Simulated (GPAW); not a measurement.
# B K-edge XANES of LiB (P6_3/mmc)

Aim: the near-edge shape at the B K edge of LiB (P6_3/mmc), and what the core hole does to it.

Program: GPAW 26.7.0. Level of theory: X-ray absorption from dipole matrix elements to empty bands, plane-wave PAW LDA. Results are calculated unless marked as measured.

Most raw output is cut from this account.

## 1. Set-up

The structure is hexagonal, space group P6_3/mmc (No. 194). The conventional cell has a = 4.010 Å, b = 4.010 Å, c = 3.095 Å, α = 90.00°, β = 90.00°, γ = 120.00°. Nearest to B lie 2 B at 1.55 Å and 9 Li at 2.32 to 2.78 Å. Li has 9 B at 2.32 to 2.78 Å and 6 Li at 2.78 Å nearest. Farther neighbours are not listed.

As a file:

```
B Li
1.0
     4.00970    0.00000    0.00000
    -2.00485    3.47251    0.00000
     0.00000    0.00000    3.09538
B Li
2 2
Direct
  0.00000 0.00000 0.75000
  0.00000 0.00000 0.25000
  0.66667 0.33333 0.75000
  0.33333 0.66667 0.25000
```

## 2. The field without a hole

A plain self-consistent run shows whether there is a gap, which decides the set-up of the core-hole run.

Input file scf.py:

```python
import numpy as np
from ase import Atoms
from ase.parallel import parprint, paropen
from gpaw import GPAW, PW, FermiDirac, Mixer, MixerDif, setup_paths
from gpaw.test import gen
setup_paths.insert(0, '.')
gen('B', name='nch1s', xcname='LDA', corehole=(1, 0, 0), write_xml=True)
from gpaw.mpi import world
world.barrier()

atoms = Atoms('B2Li2',
    cell=[[4.00970383, 0, 0],
     [-2.00485191, 3.47250537, 0],
     [0, 0, 3.09538022]],
    scaled_positions=[[0, 0, 0.75],
     [0, 0, 0.25],
     [0.66666667, 0.33333333, 0.75],
     [0.33333333, 0.66666667, 0.25]],
    pbc=True)
atoms.calc = calc = GPAW(legacy_gpaw=True, mode=PW(500, force_complex_dtype=True), xc='LDA', setups={0: 'nch1s'},
    kpts={'size': (7, 7, 8), 'gamma': True}, occupations=FermiDirac(0.05),
    charge=0, mixer=Mixer(0.1, 5, 50), maxiter=150,
    convergence={'density': 0.0001, 'eigenstates': 1e-6}, txt='scf.txt')
energy = atoms.get_potential_energy() + calc.get_reference_energy()
ef = calc.get_fermi_level()
out = dict(energy=energy, fermi=ef, forces=atoms.get_forces().tolist())
parprint(f'all-electron energy {energy:.4f} eV, Fermi level {ef:.4f} eV')
ev = np.array([[calc.get_eigenvalues(k, s) for k in range(len(calc.get_ibz_k_points()))] for s in range(calc.get_number_of_spins())])
out['homo'], out['lumo'], out['counts'] = ev[ev < ef].max(), ev[ev > ef].min(), sorted(set((ev < ef).sum((0, 2)).tolist()))
out['filled'] = (ev[:, 0] < ef).sum(1).tolist()
import json
with paropen('out.json', 'w') as f:
    json.dump(out, f)
```

On the command line:

```
OMP_NUM_THREADS=1 mpirun -n 4 gpaw python scf.py
```

Elapsed: 9.2 s, on 4 MPI ranks of AMD EPYC 7R13 (Zen 3), shared host; peak memory 0.19 GiB; 36 s of CPU time.

The mesh shows no gap, so the system is treated as a metal and the core electron is put at the Fermi level (neutral cell).

## 3. Spectrum without a core hole, B atom 1

Without a hole the spectrum is the empty density of states of the right symmetry on the absorber, weighted by matrix elements. It needs only the small cell and serves as the baseline. The data set with a hole of occupation 0 only carries the core orbital.

The absorber has 2 B at 1.55 Å (linear, site symmetry -6m2).

Input file xas.py:

```python
import numpy as np
from ase import Atoms
from ase.parallel import parprint, paropen
from gpaw import GPAW, PW, FermiDirac, Mixer, MixerDif, setup_paths
from gpaw.test import gen
setup_paths.insert(0, '.')
gen('B', name='nch1s', xcname='LDA', corehole=(1, 0, 0), write_xml=True)
from gpaw.mpi import world
world.barrier()

atoms = Atoms('B2Li2',
    cell=[[4.00970383, 0, 0],
     [-2.00485191, 3.47250537, 0],
     [0, 0, 3.09538022]],
    scaled_positions=[[0, 0, 0.75],
     [0, 0, 0.25],
     [0.66666667, 0.33333333, 0.75],
     [0.33333333, 0.66666667, 0.25]],
    pbc=True)
atoms.calc = calc = GPAW(legacy_gpaw=True, mode=PW(500, force_complex_dtype=True), xc='LDA', setups={0: 'nch1s'},
    kpts={'size': (10, 10, 11), 'gamma': True}, occupations=FermiDirac(0.1),
    charge=0, mixer=Mixer(0.1, 5, 50), maxiter=150,
    convergence={'density': 0.0001, 'eigenstates': 1e-6}, txt='scf.txt')
energy = atoms.get_potential_energy() + calc.get_reference_energy()
ef = calc.get_fermi_level()
out = dict(energy=energy, fermi=ef, forces=atoms.get_forces().tolist())
parprint(f'all-electron energy {energy:.4f} eV, Fermi level {ef:.4f} eV')
ev = np.array([[calc.get_eigenvalues(k, s) for k in range(len(calc.get_ibz_k_points()))] for s in range(calc.get_number_of_spins())])
out['homo'], out['lumo'], out['counts'] = ev[ev < ef].max(), ev[ev > ef].min(), sorted(set((ev < ef).sum((0, 2)).tolist()))
out['filled'] = (ev[:, 0] < ef).sum(1).tolist()

from ase.units import Ha
from gpaw.xas import dipole_matrix_elements
nb = int(calc.get_number_of_electrons() / 2) + 29
top = nb
nscf = calc.fixed_density(kpts={'size': (9, 9, 10), 'gamma': True},
    convergence={'eigenstates': 1.0}, txt='nscf.txt')
nscf.diagonalize_full_hamiltonian(nbands=nb)
cell = atoms.cell.array
ops = [cell.T @ U.T @ np.linalg.inv(cell.T) for U in nscf.wfs.kd.symmetry.op_scc]
E = np.arange(-25, 34, 0.1)
fwhm = np.interp(E, [4, 25], [0.9, 3.5])
Y, X, zero, highest = 0, 0, 1e9, 1e9
for spin in range(nscf.get_number_of_spins()):
    wfs = nscf.wfs
    mine = wfs.bd.get_slice()  # this rank's bands
    A = dipole_matrix_elements(wfs.setups[0])
    eps = np.zeros((wfs.kd.nibzkpts, nb))
    d = np.zeros((3, A.shape[1], wfs.kd.nibzkpts, nb), complex)
    for kpt in wfs.kpt_u:
        if kpt.s == spin and 0 in kpt.P_ani:
            eps[kpt.k, mine] = kpt.eps_n * Ha
            d[:, :, kpt.k, mine] = (kpt.weight * wfs.nspins / 2) ** 0.5 * np.inner(A, kpt.P_ani[0])
    world.sum(eps)
    world.sum(d)
    T = np.einsum('amkn,bmkn->abkn', d, d.conj()).real
    T = sum(np.einsum('ai,ijkn,bj->abkn', R, T, R) for R in ops) / len(ops)
    empty = eps > ef
    zero, highest = min(zero, eps[empty].min()), min(highest, eps[:, top - 1].min())
    lines = [(eps, T, empty)] if spin == 0 else lines + [(eps, T, empty)]
for eps, T, empty in lines:
    f = np.einsum('aakn->akn', T).reshape(3, -1)
    x = eps.ravel() - zero
    w = np.interp(x, E, fwhm) / 2.35482
    g = np.exp(-0.5 * ((E[:, None] - x) / w) ** 2) / (w * (2 * np.pi) ** 0.5)
    Y = Y + (f * empty.ravel()) @ g.T
    X = X + (f * ~empty.ravel()) @ g.T
out.update(E=E.round(2).tolist(), xas=Y.tolist(), xes=X.tolist(), zero=zero, valid=highest - zero, nk=len(eps), nb=nb)
for i in range(0, len(E), 10):
    parprint(f'{E[i]:7.2f}', *(f'{v:10.3e}' for v in Y[:, i]))
import json
with paropen('out.json', 'w') as f:
    json.dump(out, f)
```

On the command line:

```
OMP_NUM_THREADS=1 mpirun -n 4 gpaw python xas.py
```

Elapsed: 2.8 min, on 4 MPI ranks; peak memory 0.44 GiB; 11 min of CPU time.

The B K spectrum, B atom 1, no core hole (energy from the lowest empty level; intensity scaled to a mean of 1 over the first 20 eV; polarised curves are means over the symmetry-equivalent atoms):

```csv
E (eV),isotropic,ε ⊥ c,ε ∥ c
-2.0,0.00,0.00,0.00
-1.5,0.00,0.00,0.00
-1.0,0.00,0.01,0.00
-0.5,0.08,0.12,0.00
0.0,0.44,0.66,0.02
0.5,0.73,1.08,0.03
1.0,0.60,0.88,0.04
1.5,0.55,0.81,0.05
2.0,0.65,0.93,0.08
2.5,0.54,0.76,0.10
3.0,0.47,0.62,0.16
3.5,0.63,0.81,0.28
4.0,0.82,1.01,0.43
4.5,1.01,1.21,0.61
5.0,1.19,1.44,0.69
5.5,1.32,1.66,0.66
6.0,1.37,1.75,0.62
6.5,1.38,1.77,0.58
7.0,1.37,1.76,0.60
7.5,1.43,1.73,0.83
8.0,1.73,2.00,1.18
8.5,1.96,2.24,1.40
9.0,1.80,2.02,1.34
9.5,1.35,1.49,1.06
10.0,0.99,1.11,0.74
10.5,0.90,1.08,0.54
11.0,1.01,1.27,0.51
11.5,1.20,1.50,0.60
12.0,1.32,1.62,0.73
12.5,1.31,1.55,0.84
13.0,1.22,1.39,0.88
13.5,1.10,1.24,0.82
14.0,0.95,1.09,0.67
14.5,0.79,0.93,0.50
15.0,0.65,0.78,0.40
15.5,0.57,0.66,0.39
16.0,0.55,0.60,0.46
16.5,0.57,0.57,0.57
17.0,0.62,0.59,0.69
17.5,0.70,0.65,0.81
18.0,0.80,0.74,0.92
18.5,0.90,0.85,1.00
19.0,0.99,0.96,1.05
19.5,1.07,1.06,1.08
20.0,1.13,1.14,1.11
20.5,1.18,1.20,1.14
21.0,1.20,1.22,1.17
21.5,1.20,1.20,1.19
22.0,1.17,1.15,1.20
22.5,1.11,1.07,1.19
23.0,1.03,0.96,1.17
23.5,0.96,0.86,1.16
24.0,0.92,0.78,1.19
24.5,0.91,0.73,1.27
25.0,0.94,0.71,1.42
25.5,1.01,0.70,1.61
26.0,1.08,0.70,1.84
26.5,1.16,0.70,2.08
27.0,1.22,0.68,2.31
27.5,1.27,0.65,2.50
28.0,1.29,0.62,2.63
28.5,1.28,0.60,2.66
29.0,1.24,0.58,2.56
29.5,1.16,0.58,2.32
30.0,1.05,0.58,1.99
30.5,0.93,0.58,1.62
31.0,0.81,0.59,1.25
31.5,0.72,0.60,0.96
32.0,0.66,0.62,0.74
```

Main maxima below 24 eV (height): 0.5 eV (0.73), 2.0 eV (0.65), 8.6 eV (1.96), 12.2 eV (1.33) and 21.2 eV (1.20). A K edge sees empty p states on the absorber.

The same matrix elements for filled bands give the B K emission of B atom 1 (ground-state approximation; energy from the lowest empty level, largest value 1):

```csv
E (eV),emission
-24.00,0.00
-23.25,0.00
-22.50,0.00
-21.75,0.00
-21.00,0.00
-20.25,0.00
-19.50,0.00
-18.75,0.00
-18.00,0.00
-17.25,0.00
-16.50,0.00
-15.75,0.00
-15.00,0.00
-14.25,0.00
-13.50,0.00
-12.75,0.00
-12.00,0.00
-11.25,0.00
-10.50,0.00
-9.75,0.02
-9.00,0.05
-8.25,0.08
-7.50,0.11
-6.75,0.15
-6.00,0.18
-5.25,0.29
-4.50,0.62
-3.75,1.00
-3.00,0.63
-2.25,0.45
-1.50,0.32
-0.75,0.20
0.00,0.07
0.75,0.00
1.50,0.00
2.25,0.00
3.00,0.00
```

Emission maxima: -3.8 eV (1.00).

## 4. Supercell without a hole, the energy reference

The photon energy needs a difference of total energies, so the cell and mesh of the coming hole run are first run without a hole.

Changes to scf.py since step 2:

```diff
@@ -10,13 +10,21 @@
 
-atoms = Atoms('B2Li2',
-    cell=[[4.00970383, 0, 0],
-     [-2.00485191, 3.47250537, 0],
-     [0, 0, 3.09538022]],
-    scaled_positions=[[0, 0, 0.75],
-     [0, 0, 0.25],
-     [0.66666667, 0.33333333, 0.75],
-     [0.33333333, 0.66666667, 0.25]],
+atoms = Atoms('B6Li6',
+    cell=[[-2.00485191, 3.47250537, 3.09538022],
+     [-2.00485191, -3.47250537, 3.09538022],
+     [4.00970383, 0, 3.09538022]],
+    scaled_positions=[[0.25, 0.25, 0.25],
+     [0.58333333, 0.58333333, 0.58333333],
+     [0.91666667, 0.91666667, 0.91666667],
+     [0.08333333, 0.08333333, 0.08333333],
+     [0.41666667, 0.41666667, 0.41666667],
+     [0.75, 0.75, 0.75],
+     [0.25, 0.91666667, 0.58333333],
+     [0.58333333, 0.25, 0.91666667],
+     [0.91666667, 0.58333333, 0.25],
+     [0.41666667, 0.75, 0.08333333],
+     [0.75, 0.08333333, 0.41666667],
+     [0.08333333, 0.41666667, 0.75]],
     pbc=True)
 atoms.calc = calc = GPAW(legacy_gpaw=True, mode=PW(500, force_complex_dtype=True), xc='LDA', setups={0: 'nch1s'},
-    kpts={'size': (7, 7, 8), 'gamma': True}, occupations=FermiDirac(0.05),
+    kpts={'size': (5, 5, 5), 'gamma': True}, occupations=FermiDirac(0.1),
     charge=0, mixer=Mixer(0.1, 5, 50), maxiter=150,
```

On the command line:

```
OMP_NUM_THREADS=1 mpirun -n 4 gpaw python scf.py
```

Run time: 16 s. Hardware: 4 MPI ranks; peak memory 0.25 GiB; 61 s of CPU time.

Reference energy: -5231.973 eV with the cores included.

## 5. Spectrum with XCH, B atom 1

The holes are 5.1 Å apart. In GPAW the data set carries the hole's charge, so charge=0 means a charged cell and charge=-1 a neutral one. The excited electron is kept in the cell, where it fills the lowest empty states and screens the hole. After the field has converged, empty bands are computed with the density fixed and the dipole matrix elements are summed.

Changes to xas.py since step 3:

```diff
@@ -6,3 +6,3 @@
 setup_paths.insert(0, '.')
-gen('B', name='nch1s', xcname='LDA', corehole=(1, 0, 0), write_xml=True)
+gen('B', name='fch1s', xcname='LDA', corehole=(1, 0, 1), write_xml=True)
 from gpaw.mpi import world
@@ -10,14 +10,22 @@
 
-atoms = Atoms('B2Li2',
-    cell=[[4.00970383, 0, 0],
-     [-2.00485191, 3.47250537, 0],
-     [0, 0, 3.09538022]],
-    scaled_positions=[[0, 0, 0.75],
-     [0, 0, 0.25],
-     [0.66666667, 0.33333333, 0.75],
-     [0.33333333, 0.66666667, 0.25]],
+atoms = Atoms('B6Li6',
+    cell=[[-2.00485191, 3.47250537, 3.09538022],
+     [-2.00485191, -3.47250537, 3.09538022],
+     [4.00970383, 0, 3.09538022]],
+    scaled_positions=[[0.25, 0.25, 0.25],
+     [0.58333333, 0.58333333, 0.58333333],
+     [0.91666667, 0.91666667, 0.91666667],
+     [0.08333333, 0.08333333, 0.08333333],
+     [0.41666667, 0.41666667, 0.41666667],
+     [0.75, 0.75, 0.75],
+     [0.25, 0.91666667, 0.58333333],
+     [0.58333333, 0.25, 0.91666667],
+     [0.91666667, 0.58333333, 0.25],
+     [0.41666667, 0.75, 0.08333333],
+     [0.75, 0.08333333, 0.41666667],
+     [0.08333333, 0.41666667, 0.75]],
     pbc=True)
-atoms.calc = calc = GPAW(legacy_gpaw=True, mode=PW(500, force_complex_dtype=True), xc='LDA', setups={0: 'nch1s'},
-    kpts={'size': (10, 10, 11), 'gamma': True}, occupations=FermiDirac(0.1),
-    charge=0, mixer=Mixer(0.1, 5, 50), maxiter=150,
+atoms.calc = calc = GPAW(legacy_gpaw=True, mode=PW(500, force_complex_dtype=True), xc='LDA', setups={0: 'fch1s'},
+    kpts={'size': (5, 5, 5), 'gamma': True}, occupations=FermiDirac(0.1),
+    charge=-1, mixer=Mixer(0.1, 5, 50), maxiter=150,
     convergence={'density': 0.0001, 'eigenstates': 1e-6}, txt='scf.txt')
@@ -33,10 +41,9 @@
 from gpaw.xas import dipole_matrix_elements
-nb = int(calc.get_number_of_electrons() / 2) + 29
-top = nb
-nscf = calc.fixed_density(kpts={'size': (9, 9, 10), 'gamma': True},
-    convergence={'eigenstates': 1.0}, txt='nscf.txt')
-nscf.diagonalize_full_hamiltonian(nbands=nb)
+nb = int(calc.get_number_of_electrons() / 2) + 80
+top, nb = nb, nb + 8 + nb // 12
+nscf = calc.fixed_density(kpts={'size': (6, 6, 6), 'gamma': True}, nbands=nb,
+    convergence={'bands': top, 'eigenstates': 5e-3}, maxiter=60, txt='nscf.txt')
 cell = atoms.cell.array
 ops = [cell.T @ U.T @ np.linalg.inv(cell.T) for U in nscf.wfs.kd.symmetry.op_scc]
-E = np.arange(-25, 34, 0.1)
+E = np.arange(-6, 34, 0.1)
 fwhm = np.interp(E, [4, 25], [0.9, 3.5])
```

On the command line:

```
OMP_NUM_THREADS=1 mpirun -n 4 gpaw python xas.py
```

Elapsed: 91 s, on 4 MPI ranks; peak memory 0.54 GiB.

The B K spectrum, B atom 1, excited-electron core hole (neutral cell) (energy from the lowest empty level; intensity scaled to a mean of 1 over the first 20 eV; polarised curves are means over the symmetry-equivalent atoms):

```csv
E (eV),isotropic,ε ⊥ c,ε ∥ c
-2.00,0.00,0.00,0.00
-1.25,0.00,0.00,0.00
-0.50,0.07,0.10,0.01
0.25,0.52,0.77,0.04
1.00,0.84,1.23,0.06
1.75,0.77,1.11,0.07
2.50,0.70,0.96,0.18
3.25,1.10,1.46,0.38
4.00,1.85,2.39,0.76
4.75,1.80,2.21,0.97
5.50,1.39,1.65,0.86
6.25,1.31,1.57,0.78
7.00,1.56,1.71,1.27
7.75,1.72,1.73,1.71
8.50,1.15,1.12,1.22
9.25,0.69,0.68,0.72
10.00,0.70,0.78,0.53
10.75,0.90,1.05,0.60
11.50,1.00,1.09,0.81
12.25,0.92,0.89,0.98
13.00,0.78,0.73,0.88
13.75,0.61,0.61,0.62
14.50,0.50,0.49,0.51
15.25,0.49,0.43,0.63
16.00,0.59,0.44,0.89
16.75,0.75,0.54,1.17
17.50,0.93,0.70,1.38
18.25,1.07,0.86,1.48
19.00,1.14,0.97,1.48
19.75,1.14,0.99,1.45
20.50,1.10,0.93,1.42
21.25,1.01,0.82,1.38
22.00,0.91,0.70,1.34
22.75,0.86,0.60,1.37
23.50,0.86,0.55,1.48
24.25,0.89,0.53,1.60
25.00,0.89,0.52,1.64
25.75,0.86,0.50,1.58
26.50,0.80,0.48,1.45
27.25,0.74,0.47,1.30
28.00,0.68,0.46,1.11
28.75,0.60,0.48,0.86
29.50,0.53,0.50,0.59
30.25,0.47,0.52,0.39
```

Main maxima below 24 eV (height): 1.2 eV (0.86), 4.3 eV (1.99), 7.5 eV (1.76), 11.5 eV (1.00) and 19.4 eV (1.15). 

The total-energy difference is 189.71 eV. One term is added: -5.56 eV, since the hole is spin-paired here and a spin-polarised one costs that much less in the free atom (computed apart). The photon energy is then 184.15 eV. The functional leaves an error in such absolute values: in the free atom LDA prices this hole 2.2 eV below PBE (computed apart), and PBE is itself good to a few eV.

## 6. Spectrum with FCH, B atom 1

The holes are 5.1 Å apart. In GPAW the data set carries the hole's charge, so charge=0 means a charged cell and charge=-1 a neutral one. The excited electron is left out and a uniform background balances the charge. After the field has converged, empty bands are computed with the density fixed and the dipole matrix elements are summed.

Changed against the first core-hole run: core hole to FCH.

Changes to xas.py since step 5:

```diff
@@ -29,3 +29,3 @@
     kpts={'size': (5, 5, 5), 'gamma': True}, occupations=FermiDirac(0.1),
-    charge=-1, mixer=Mixer(0.1, 5, 50), maxiter=150,
+    charge=0, mixer=Mixer(0.1, 5, 50), maxiter=150,
     convergence={'density': 0.0001, 'eigenstates': 1e-6}, txt='scf.txt')
```

Run time: 91 s. Hardware: 4 MPI ranks; peak memory 0.53 GiB; 6.1 min of CPU time.

```csv
E (eV),first run,this run
-2.0,0.00,0.00
-1.0,0.00,0.01
0.0,0.35,0.71
1.0,0.84,0.72
2.0,0.71,0.86
3.0,0.92,0.66
4.0,1.85,1.26
5.0,1.61,1.97
6.0,1.32,1.46
7.0,1.56,1.37
8.0,1.59,1.71
9.0,0.79,1.19
10.0,0.70,0.66
11.0,0.95,0.78
12.0,0.95,0.99
13.0,0.78,0.91
14.0,0.56,0.71
15.0,0.48,0.52
16.0,0.59,0.51
17.0,0.81,0.67
18.0,1.03,0.91
19.0,1.14,1.09
20.0,1.13,1.16
21.0,1.04,1.11
22.0,0.91,1.00
23.0,0.85,0.89
24.0,0.88,0.87
25.0,0.89,0.89
26.0,0.84,0.88
27.0,0.76,0.81
28.0,0.68,0.72
29.0,0.58,0.62
30.0,0.49,0.52
```

The scaled spectrum changes by 19 % r.m.s. The highest intensity below 16 eV goes from 4.3 eV (1.99) to 5.0 eV (1.97).

The photon energy of the zero moves by -0.22 eV.

## 7. What the core hole does

Both curves are counted from their own zero, so only the shift of weight within the empty states shows.

```csv
E (eV),no hole,XCH
-2.0,0.00,0.00
-1.0,0.00,0.00
0.0,0.44,0.35
1.0,0.60,0.84
2.0,0.65,0.71
3.0,0.47,0.92
4.0,0.82,1.85
5.0,1.19,1.61
6.0,1.37,1.32
7.0,1.37,1.56
8.0,1.73,1.59
9.0,1.80,0.79
10.0,0.99,0.70
11.0,1.01,0.95
12.0,1.32,0.95
13.0,1.22,0.78
14.0,0.95,0.56
15.0,0.65,0.48
16.0,0.55,0.59
17.0,0.62,0.81
18.0,0.80,1.03
19.0,0.99,1.14
20.0,1.13,1.13
21.0,1.20,1.04
22.0,1.17,0.91
23.0,1.03,0.85
24.0,0.92,0.88
25.0,0.94,0.89
26.0,1.08,0.84
27.0,1.22,0.76
28.0,1.29,0.68
29.0,1.24,0.58
30.0,1.05,0.49
```

With each curve scaled to its own mean, the area from −2 to 6 eV with the hole is 6.9 against 4.9, and the centre of weight from −1 to 20 eV moves by -0.6 eV: the hole pulls the absorber's empty states down.

## 8. Summary of results

| Property | Result |
| --- | --- |
| absorber and edge | B K, atom 1 of the ground-state input (counted from 1) |
| surroundings | 2 B at 1.55 Å (linear, site symmetry -6m2) |
| highest intensity below 16 eV | 4.3 eV above the zero, height 1.99 |
| photon energy of the zero, with the added terms | 184.2 eV (raw 189.7 eV; LDA puts this hole about 2 eV below PBE, itself good to a few eV) |

In words: The B K edge of atom 1, with 2 B at 1.55 Å (linear, site symmetry -6m2), has its highest intensity of the first 16 eV at 4.3 eV above the zero, near 188 eV in photon energy (LDA puts this hole about 2 eV below PBE, itself good to a few eV), 2.0 times the mean level of the first 20 eV (Gaussian full width 0.9 eV up to 4 eV, rising linearly to 3.5 eV at 25 eV). With each curve scaled to its own mean, the area from −2 to 6 eV with the hole is 6.9 against 4.9, and the centre of weight from −1 to 20 eV moves by -0.6 eV: the hole pulls the absorber's empty states down. Changing the core hole to FCH alters the shape by 19 % r.m.s., a modest effect on the whole. At the B K edge of atom 1 polarisation matters most near 4.1 eV, where the curves differ by 1.7 on this scale. The holes are only 5.1 Å apart, so the shape is probably not converged with cell size; no larger cell was run here. The structure is a computed Materials Project entry and may be a hypothetical form.

[Logs are printed without paths, hosts, clocks, repeated set-up lines and the standing remarks that a program may print on its own settings, such as how far it seeks lower states.]

[Hosts, paths, dates, database ids (printed as entryN), source tags and the programs' standing remarks are cut or masked in the printed files.]

[Lists of maxima count a maximum above −3 eV only where it reaches 4 % of the highest in the window and stands out from its surroundings by 2 % of it (1.5 % where it reaches 55 %); shoulders and weaker maxima are passed over, and of the rest the first, up to two pre-edge ones and the few strongest are named.]
